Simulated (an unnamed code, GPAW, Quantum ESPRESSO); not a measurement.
# Bands by layer and vacuum level of monolayer Al2O3, part 6 of 8

Aim: the bands that angle-resolved photoemission would see on monolayer Al2O3, and the vacuum level.

unnamed code, Quantum ESPRESSO 7.5 and GPAW 26.7.0; DFT, LDA, plane-wave PAW, default files, scalar-relativistic (the session's first sound run).

So far. Step 4 (Layer-resolved bands, DOS and potential): The largest force component on a free atom is 0.078 eV/Å. The relaxation held a dispersion term that this run leaves out, so the two needn't agree; the term doesn't enter the levels.

## Step 9: Quantum ESPRESSO: bands

Level of this step: DFT, LDA, plane waves, ultrasoft GBRV pseudopotentials, scalar-relativistic (Quantum ESPRESSO).

The bands are solved at chosen points on the fixed potential, and their plane-wave coefficients give each state's share by layer.

Contents of bands.in:

```
&control
  calculation = 'bands'
  prefix = 'pes'
  outdir = './tmp'
  pseudo_dir = './pp'
  verbosity = 'high'
/
&system
  ibrav = 0
  nat = 5
  ntyp = 2
  ecutwfc = 40.0
  ecutrho = 200.0
  occupations = 'smearing'
  nbnd = 20
  smearing = 'fd'
  degauss = 0.00147
/
&electrons
  conv_thr = 3e-08
  mixing_beta = 0.3
  electron_maxstep = 120
  mixing_mode = 'local-TF'
  diago_full_acc = .true.
/
ATOMIC_SPECIES
O 15.9990 o_lda_v1.2.uspp.F.UPF
Al 26.9815 al_lda_v1.uspp.F.UPF
CELL_PARAMETERS angstrom
 2.884324948 0.000000000 0.000000000
 -1.442162474 2.497898678 0.000000000
 0.000000000 0.000000000 19.151436989
ATOMIC_POSITIONS crystal
O 0.333333333 0.666666667 0.604969555
Al 0.000000000 -0.000000000 0.571326808
O 0.666666667 0.333333333 0.500000000
Al 0.000000000 -0.000000000 0.428673192
O 0.333333333 0.666666667 0.395030445
K_POINTS crystal
48
 0.33333333 0.33333333 0.00000000 1
 0.31666667 0.31666667 0.00000000 1
 0.30000000 0.30000000 0.00000000 1
 0.28333333 0.28333333 0.00000000 1
 0.26666667 0.26666667 0.00000000 1
 0.25000000 0.25000000 0.00000000 1
 ! [... 40 more points ...]
 0.36666667 0.26666667 0.00000000 1
 0.35000000 0.30000000 0.00000000 1
```

The run is started by

```bash
> OMP_NUM_THREADS=1 mpirun -n 4 pw.x -nk 4 -in bands.in > bands.out
```

Log:

```text
[banner, memory and clock lines left out]
Program PWSCF v.7.5 starts

          URL

     Atomic positions and unit cell read from directory:
     ./tmp/pes.save/

     Message from routine setup:
     using ibrav=0 with symmetry is DISCOURAGED, use correct ibrav instead

     G-vector sticks info

     bravais-lattice index     =            0
     lattice parameter (alat)  =       5.4506  a.u.
     unit-cell volume          =     931.1443 (a.u.)^3
     number of atoms/cell      =            5
     number of atomic types    =            2
     number of electrons       =        24.00
     number of Kohn-Sham states=           20
     kinetic-energy cutoff     =      40.0000  Ry
     charge density cutoff     =     200.0000  Ry
     Exchange-correlation= SLA  PZ   NOGX NOGC
                           (   1   1   0   0   0   0   0)

     celldm(1)=   5.450584  celldm(2)=   0.000000  celldm(3)=   0.000000
     celldm(4)=   0.000000  celldm(5)=   0.000000  celldm(6)=   0.000000

     crystal axes: (cart. coord. in units of alat)
               a(1) = (   1.000000   0.000000   0.000000 )
               a(2) = (  -0.500000   0.866025   0.000000 )
               a(3) = (   0.000000   0.000000   6.639833 )

     reciprocal axes: (cart. coord. in units 2 pi/alat)
               b(1) = (  1.000000  0.577350 -0.000000 )
               b(2) = (  0.000000  1.154701  0.000000 )
               b(3) = (  0.000000 -0.000000  0.150606 )

     PseudoPot. # 1 for O  read from file:
     ./pp/o_lda_v1.2.uspp.F.UPF
     Pseudo is Ultrasoft + core correction, Zval =  6.0
     Generated by new atomic code, or converted to UPF format
     Using radial grid of  737 points,  5 beta functions with:
                l(1) =   0
                l(2) =   0
                l(3) =   1
                l(4) =   1
                l(5) =   2
     Q(r) pseudized with  8 coefficients,  rinner =    0.900   0.900   0.900
                                                       0.900   0.900

     PseudoPot. # 2 for Al read from file:
     ./pp/al_lda_v1.uspp.F.UPF
     Pseudo is Ultrasoft + core correction, Zval =  3.0
     Generated by new atomic code, or converted to UPF format
     Using radial grid of  893 points,  3 beta functions with:
                l(1) =   0
                l(2) =   1
                l(3) =   2
     Q(r) pseudized with  8 coefficients,  rinner =    0.900   0.900   0.900
                                                       0.900   0.900

     atomic species   valence    mass     pseudopotential
     O                 6.00    15.99900     O ( 1.00)
     Al                3.00    26.98150     Al( 1.00)

     12 Sym. Ops. (no inversion) found

                                    s                        frac. trans.

      isym =  1     identity

 cryst.   s( 1) = (     1          0          0      )
                  (     0          1          0      )
                  (     0          0          1      )

 cart.    s( 1) = (  1.0000000  0.0000000  0.0000000 )
                  (  0.0000000  1.0000000  0.0000000 )
                  (  0.0000000  0.0000000  1.0000000 )

      isym =  2     180 deg rotation - cart. axis [0,1,0]

 cryst.   s( 2) = (    -1          0          0      )
                  (     1          1          0      )
                  (     0          0         -1      )

 cart.    s( 2) = ( -1.0000000  0.0000000  0.0000000 )
                  (  0.0000000  1.0000000  0.0000000 )
                  (  0.0000000  0.0000000 -1.0000000 )

      isym =  3     120 deg rotation - cryst. axis [0,0,1]

 cryst.   s( 3) = (     0          1          0      )
                  (    -1         -1          0      )
                  (     0          0          1      )

 cart.    s( 3) = ( -0.5000000 -0.8660254  0.0000000 )
                  (  0.8660254 -0.5000000  0.0000000 )
                  (  0.0000000  0.0000000  1.0000000 )

      isym =  4     120 deg rotation - cryst. axis [0,0,-1]

 cryst.   s( 4) = (    -1         -1          0      )
                  (     1          0          0      )
                  (     0          0          1      )

 cart.    s( 4) = ( -0.5000000  0.8660254  0.0000000 )
                  ( -0.8660254 -0.5000000  0.0000000 )
                  (  0.0000000  0.0000000  1.0000000 )

      isym =  5     180 deg rotation - cryst. axis [1,-1,0]

 cryst.   s( 5) = (     0         -1          0      )
[...]
cart.    s( 5) = (  0.5000000 -0.8660254  0.0000000 )
[...]
isym =  6     180 deg rotation - cryst. axis [2,1,0]

 cryst.   s( 6) = (     1          1          0      )
[...]
cart.    s( 6) = (  0.5000000  0.8660254  0.0000000 )
[...]
isym =  7     inv. 180 deg rotation - cart. axis [0,0,1]

 cryst.   s( 7) = (     1          0          0      )
[...]
cart.    s( 7) = (  1.0000000  0.0000000  0.0000000 )
[...]
isym =  8     inv. 180 deg rotation - cart. axis [1,0,0]

 cryst.   s( 8) = (    -1          0          0      )
[...]
cart.    s( 8) = ( -1.0000000  0.0000000  0.0000000 )
[...]
isym =  9     inv.  60 deg rotation - cryst. axis [0,0,1]

 cryst.   s( 9) = (    -1         -1          0      )
[...]
cart.    s( 9) = ( -0.5000000  0.8660254  0.0000000 )
[...]
isym = 10     inv.  60 deg rotation - cryst. axis [0,0,-1]

 cryst.   s(10) = (     0          1          0      )
[...]
cart.    s(10) = ( -0.5000000 -0.8660254  0.0000000 )
[...]
isym = 11     inv. 180 deg rotation - cryst. axis [0,1,0]

 cryst.   s(11) = (     1          1          0      )
                  (     0         -1          0      )
                  (     0          0          1      )

 cart.    s(11) = (  0.5000000  0.8660254  0.0000000 )
                  (  0.8660254 -0.5000000  0.0000000 )
                  (  0.0000000  0.0000000  1.0000000 )

      isym = 12     inv. 180 deg rotation - cryst. axis [1,1,0]

 cryst.   s(12) = (     0         -1          0      )
                  (    -1          0          0      )
                  (     0          0          1      )

 cart.    s(12) = (  0.5000000 -0.8660254  0.0000000 )
                  ( -0.8660254 -0.5000000  0.0000000 )
                  (  0.0000000  0.0000000  1.0000000 )

   Cartesian axes

     site n.     atom                  positions (alat units)
         1        O      tau(   1) = (  -0.0000000   0.5773503   4.0168970  )
         2        Al     tau(   2) = (   0.0000000   0.0000000   3.7935148  )
[...]
k(    7) = (   0.2333333   0.4041452   0.0000000), wk =   0.0416667
        k(    8) = (   0.2166667   0.3752777   0.0000000), wk =   0.0416667
        k(    9) = (   0.2000000   0.3464102   0.0000000), wk =   0.0416667
        k(   10) = (   0.1833333   0.3175426   0.0000000), wk =   0.0416667
        k(   11) = (   0.1666667   0.2886751   0.0000000), wk =   0.0416667
        k(   12) = (   0.1500000   0.2598076   0.0000000), wk =   0.0416667
        k(   13) = (   0.1333333   0.2309401   0.0000000), wk =   0.0416667
        k(   14) = (   0.1166667   0.2020726   0.0000000), wk =   0.0416667
        k(   15) = (   0.1000000   0.1732051   0.0000000), wk =   0.0416667
        k(   16) = (   0.0833333   0.1443376   0.0000000), wk =   0.0416667
[...]
cryst. coord.
[...]
k(   41) = (   0.4666667   0.0666667   0.0000000), wk =   0.0416667
        k(   42) = (   0.4500000   0.1000000   0.0000000), wk =   0.0416667
        k(   43) = (   0.4333333   0.1333333   0.0000000), wk =   0.0416667
        k(   44) = (   0.4166667   0.1666667   0.0000000), wk =   0.0416667
        k(   45) = (   0.4000000   0.2000000   0.0000000), wk =   0.0416667
        k(   46) = (   0.3833333   0.2333333   0.0000000), wk =   0.0416667
        k(   47) = (   0.3666667   0.2666667   0.0000000), wk =   0.0416667
        k(   48) = (   0.3500000   0.3000000   0.0000000), wk =   0.0416667

     Dense  grid:    44623 G-vectors     FFT dimensions: (  25,  25, 180)

     Smooth grid:    31549 G-vectors     FFT dimensions: (  24,  24, 150)

     The potential is recalculated from file :
     ./tmp/pes.save/charge-density

     negative rho (up, down):  3.092E-04 0.000E+00
     Starting wfcs are   20 randomized atomic wfcs

     Band Structure Calculation
     Davidson diagonalization with overlap

     Computing kpt #:     1  of    12 on this pool

     Computing kpt #:     2  of    12 on this pool

     Computing kpt #:     3  of    12 on this pool

     Computing kpt #:     4  of    12 on this pool

     Computing kpt #:     5  of    12 on this pool

     Computing kpt #:     6  of    12 on this pool

     Computing kpt #:     7  of    12 on this pool

     Computing kpt #:     8  of    12 on this pool

     Computing kpt #:     9  of    12 on this pool

     Computing kpt #:    10  of    12 on this pool

     Computing kpt #:    11  of    12 on this pool

     Computing kpt #:    12  of    12 on this pool

     ethr =  1.25E-10,  avg # of iterations = 43.7

     End of band structure calculation

          k = 0.3333 0.5774 0.0000 (  3966 PWs)   bands (ev):

   -19.8933 -19.8593 -19.8118  -9.4108  -8.9315  -7.9309  -7.7960  -7.5466
    -6.5219  -4.8693  -4.7512  -3.6058   5.7795   6.0197   7.3525   8.5560
     8.5831   9.2152   9.3851   9.6402

          k = 0.3167 0.5485 0.0000 (  3962 PWs)   bands (ev):

   -19.9648 -19.8176 -19.7986  -9.4096  -8.9566  -7.9382  -7.7462  -7.5306
    -6.4784  -4.9564  -4.6712  -3.6135   5.7466   6.0282   7.3224   8.4936
     8.5235   9.1210   9.5330   9.6364

          k = 0.3000 0.5196 0.0000 (  3970 PWs)   bands (ev):

   -20.0693 -19.8363 -19.7286  -9.3941  -9.0101  -7.9815  -7.6177  -7.4499
    -6.3683  -5.0990  -4.5491  -3.6368   5.6571   6.0582   7.2597   8.2669
     8.3856   9.0066   9.6133   9.7744

          k = 0.2833 0.4907 0.0000 (  3978 PWs)   bands (ev):

   -20.1925 -19.8692 -19.6653  -9.3498  -9.0605  -8.0449  -7.4424  -7.3063
    -6.2184  -5.2569  -4.4229  -3.6754   5.5257   6.1132   7.1938   7.9628
     8.1370   8.9201   9.5481  10.0179

          k = 0.2667 0.4619 0.0000 (  3986 PWs)   bands (ev):

   -20.3325 -19.9171 -19.6115  -9.2680  -9.0880  -8.0955  -7.2439  -7.1260
    -6.0461  -5.4209  -4.2976  -3.7287   5.3655   6.1913   7.1387   7.6239
     7.8158   8.8576   9.4458   9.7451

          k = 0.2500 0.4330 0.0000 (  3983 PWs)   bands (ev):

   -20.4867 -19.9798 -19.5690  -9.1447  -9.0832  -8.1139  -7.0387  -6.9271
    -5.8618  -5.5822  -4.1762  -3.7957   5.1858   6.2833   7.0898   7.2798
     7.4701   8.8172   9.1776   9.3383

          k = 0.2333 0.4041 0.0000 (  3973 PWs)   bands (ev):

   -20.6518 -20.0561 -19.5390  -9.0439  -8.9799  -8.0899  -6.8419  -6.7211
    -5.7278  -5.6726  -4.0608  -3.8745   4.9913   6.3579   6.9511   6.9705
     7.2234   8.6411   8.7929   9.1878

          k = 0.2167 0.3753 0.0000 (  3987 PWs)   bands (ev):

   -20.8244 -20.1443 -19.5219  -8.9725  -8.7764  -8.0179  -6.6738  -6.5159
    -5.8370  -5.4836  -3.9631  -3.9537   4.7823   6.2986   6.6259   6.8131
     7.1849   8.1376   8.6632   8.8705

          k = 0.2000 0.3464 0.0000 (  3991 PWs)   bands (ev):

[...]
7.1794   7.6961   8.2859   8.8514

          k = 0.1833 0.3175 0.0000 (  3985 PWs)   bands (ev):

[...]
7.0400   7.4273   7.9528   8.6703

          k = 0.1667 0.2887 0.0000 (  3975 PWs)   bands (ev):

[...]
6.9315   7.3378   7.7619   8.4919

          k = 0.1500 0.2598 0.0000 (  3979 PWs)   bands (ev):

[...]
6.7599   7.2013   7.7567   8.4492

          k = 0.1333 0.2309 0.0000 (  3987 PWs)   bands (ev):

[...]
6.5031   6.9834   7.7958   8.5235

          k = 0.1167 0.2021 0.0000 (  4007 PWs)   bands (ev):

[...]
6.2338   6.7300   7.7225   8.5971

          k = 0.1000 0.1732 0.0000 (  4025 PWs)   bands (ev):

[...]
5.9791   6.4782   7.5592   8.5598

          k = 0.0833 0.1443 0.0000 (  4025 PWs)   bands (ev):

[...]
5.7502   6.2487   7.3796   8.4758

[...]
k = 0.4667 0.3464 0.0000 (  3936 PWs)   bands (ev):

[...]
8.6324   9.0677   9.3494  10.2174

          k = 0.4500 0.3753 0.0000 (  3942 PWs)   bands (ev):

[...]
8.6602   9.0821   9.3659  10.1984

          k = 0.4333 0.4041 0.0000 (  3956 PWs)   bands (ev):

[...]
8.6840   9.0986   9.3941  10.1568

          k = 0.4167 0.4330 0.0000 (  3960 PWs)   bands (ev):

[...]
8.6905   9.1144   9.4366  10.1021

          k = 0.4000 0.4619 0.0000 (  3954 PWs)   bands (ev):

   -20.1772 -19.8727 -19.6935  -9.5468  -9.2644  -7.8556  -7.4223  -7.1244
    -5.8646  -5.2623  -4.4711  -3.7258   5.2049   5.9595   6.6462   7.7295
     8.6696   9.1266   9.4921   9.9846

          k = 0.3833 0.4907 0.0000 (  3966 PWs)   bands (ev):

   -20.1077 -19.8499 -19.7183  -9.4846  -9.1501  -7.8299  -7.5545  -7.3777
    -6.1149  -5.1630  -4.5223  -3.6737   5.4461   6.0140   6.9320   7.9822
     8.6237   9.1332   9.5523   9.8195

          k = 0.3667 0.5196 0.0000 (  3960 PWs)   bands (ev):

   -20.0332 -19.8304 -19.7550  -9.4389  -9.0421  -7.8752  -7.5931  -7.5712
    -6.3275  -5.0563  -4.5934  -3.6362   5.6306   6.0289   7.1638   8.2546
     8.5745   9.1376   9.6035   9.6609

          k = 0.3500 0.5485 0.0000 (  3964 PWs)   bands (ev):

   -19.9564 -19.8168 -19.8058  -9.4157  -8.9613  -7.9206  -7.7425  -7.5509
    -6.4720  -4.9463  -4.6815  -3.6134   5.7430   6.0245   7.3084   8.4872
     8.5522   9.1607   9.4998   9.6330

     XML data file, pseudopotentials, collected wavefunctions

```

A(k,E), total over k along the path and E. Zero: valence-band maximum.

Ten even steps from '0' (0.0 eV⁻¹) to '9' (5.3 eV⁻¹), each cell a mean:
```
000000020002321001210000000000
000000002000000011000000000000
000000000100000200000000000000
000000000011012000000000000000
000000000001210000000000000000
000000000000000000000000000000
000000000000000000000000000000
000000000000000000000000000000
000000000000000000000000000000
000000000000000000000000000000
000000000000000000000000000000
000000000000000000000000000000
222454322233333222222111222222
222101245555555555555666432222
321002213469997432100001232223
001543453553335743333345423100
222025335320002244345533421122
002530123100000021310000023100
553001330000000002012100001565
322223211100000011200122222123
221244221122222112241000000022
333300000000000000003432234433
```
Columns: k along the path (Å⁻¹) from 0 to 3.44; rows upwards: E (eV) from -6.03 to 7.37.

Peaks of A(k,E) at the labelled points: for each region the eleven nearest the zero at most, each over 6 % of that point's highest, and the highest may be left out; weight and spread sum the levels within three half widths or 0.3 eV, so near peaks share levels. Peaks of the spectral function, the first 40 of 63 rows:

```csv
point,weight on,E (eV),A (1/eV),weight near the peak,rms spread of levels (eV)
K,total,-5.81,4.122,1,0
K,total,-5.33,4.152,1,0
K,total,-4.31,5.278,2,0.067
K,total,-4.21,5.46,3,0.159
K,total,-3.95,4.573,2,0.125
K,total,-2.93,4.017,1,0
K,total,-1.25,5.374,2,0.059
K,total,-1.17,5.375,2,0.059
K,total,-0.01,4.011,1,0
K,top,-5.81,0.65,0.153,0
K,top,-5.33,1.172,0.286,0
K,top,-4.19,2.042,0.979,0.139
K,top,-3.95,1.982,0.897,0.125
K,top,-2.93,1.265,0.315,0
K,top,-1.15,1.804,0.59,0.056
K,top,-0.01,1.368,0.341,0
K,middle,-5.81,2.111,0.523,0
K,middle,-5.33,0.852,0.195,0
K,middle,-4.33,2.706,0.683,0.017
K,middle,-2.93,1.362,0.342,0
K,middle,-1.27,1.822,0.474,0.027
K,middle,-0.01,0.877,0.219,0
Γ,total,-5.01,3.951,1,0
Γ,total,-2.11,4.342,1,0
Γ,total,-1.65,8.719,4,0.138
Γ,total,-1.39,8.72,4,0.138
Γ,total,-0.69,8.239,2,0
Γ,total,-0.27,4.299,1,0
Γ,total,4.89,3.97,1,0
Γ,total,7.23,4.383,2,0.113
Γ,top,-5.01,0.612,0.154,0
Γ,top,-2.11,1.562,0.361,0
Γ,top,-1.65,2.967,1.597,0.136
Γ,top,-1.39,3.947,1.597,0.136
Γ,top,-0.69,1.215,0.277,0
Γ,top,-0.27,1.322,0.318,0
Γ,top,4.89,0.645,0.162,0
Γ,top,7.23,1.882,0.779,0.112
Γ,middle,-5.01,1.43,0.362,0
Γ,middle,-2.11,0.455,0.094,0
```

Levels are drawn here with a half width of 0.08 eV, so heights of A(k,E) don't compare between steps with other widths.

[end of part 6 of 8]

[Logs are printed without paths, hosts, clocks, repeated set-up lines and the standing remarks that a program may print on its own settings, such as how far it seeks lower states.]

[Hosts, paths, dates, database ids (printed as entryN), source tags and the programs' standing remarks are cut or masked in the printed files.]

[Maps of the electrostatic potential energy from the unnamed code leave out the sawtooth potential of an applied field or a dipole correction, so their vacuum need not be flat; work functions include it.]
